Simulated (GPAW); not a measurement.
## PbO (Litharge): optical spectrum from first principles

The structure is tetragonal, space group P4/nmm (No. 129). The conventional cell has a = 3.990 Å, b = 3.990 Å, c = 5.010 Å, α = 90.00°, β = 90.00°, γ = 90.00°. Nearest to Pb lie 4 O at 2.33 Å. Nearest to O lie 4 Pb at 2.33 Å. Farther neighbours and most contacts between anions are not listed.

```xyz
4
Lattice="3.9900 0.0000 0.0000 0.0000 3.9900 0.0000 0.0000 0.0000 5.0100" Properties=species:S:1:pos:R:3 pbc="T T T"
Pb    1.9950    0.0000    3.8076
Pb    0.0000    1.9950    1.2024
O     1.9950    1.9950    0.0000
O     0.0000    0.0000    0.0000
```

```
method                                                                                           : DFT, PBE, plane-wave PAW (GPAW data sets), scalar-relativistic, RPA, optical limit (and 2 further levels or steps)
program                                                                                          : GPAW 26.7.0
settings of one run                                                                              : response mesh 8×8×6, line width 0.15 eV, local field cutoff 50 eV, cutoff 500 eV, RPA kernel
cost                                                                                             : 3 runs, 12 min in all on 1 thread of Arm Neoverse N1, shared host (the runs of this entry)
notes                                                                                            : The database entry behind the starting cell differs from later determinations by our own check (an axis about 0.4 % long against later determinations). In this version of GPAW the matrix elements of the optical limit are incomplete, which can lower ε − 1 by up to a tenth where first-row anions or d states rule, and shift it by more in d metals. Excitons and phonon-assisted transitions are missing; PBE gaps are as a rule too small, which pulls the onset down and ε∞ up, while the missing spin-orbit coupling works the other way with such heavy atoms. Distinct maxima of Im ε, read by a parabola through the highest points, lie at 4.01 eV (11), 4.55 eV (10), 5.54 eV (6.1) and 6.69 eV (5.8) for E ∥ x.
electronic dielectric constant ε∞, mean over x, y and z (by symmetry where fewer were run) (RPA) : 6.34
main peak of Im epsilon, first axis                                                              : 4.01 eV
```

At this level (PBE, RPA) PbO has a mean ε∞ = 6.34 and n = 2.59 at 1550 nm (E ∥ x), and Im ε peaks at 4.0 eV (E ∥ x). On the mesh the gap is 1.13 eV and the least direct gap 2.12 eV, so on this mesh the band edges lie at different points.

[Machine, clock and banner lines and Python warnings are left out of the logs.]

[Logs are printed without paths, hosts, clocks, repeated set-up lines and the standing remarks that a program may print on its own settings, such as how far it seeks lower states.]

[Hosts, paths, dates, database ids (printed as entryN), source tags and the programs' standing remarks are cut or masked in the printed files.]
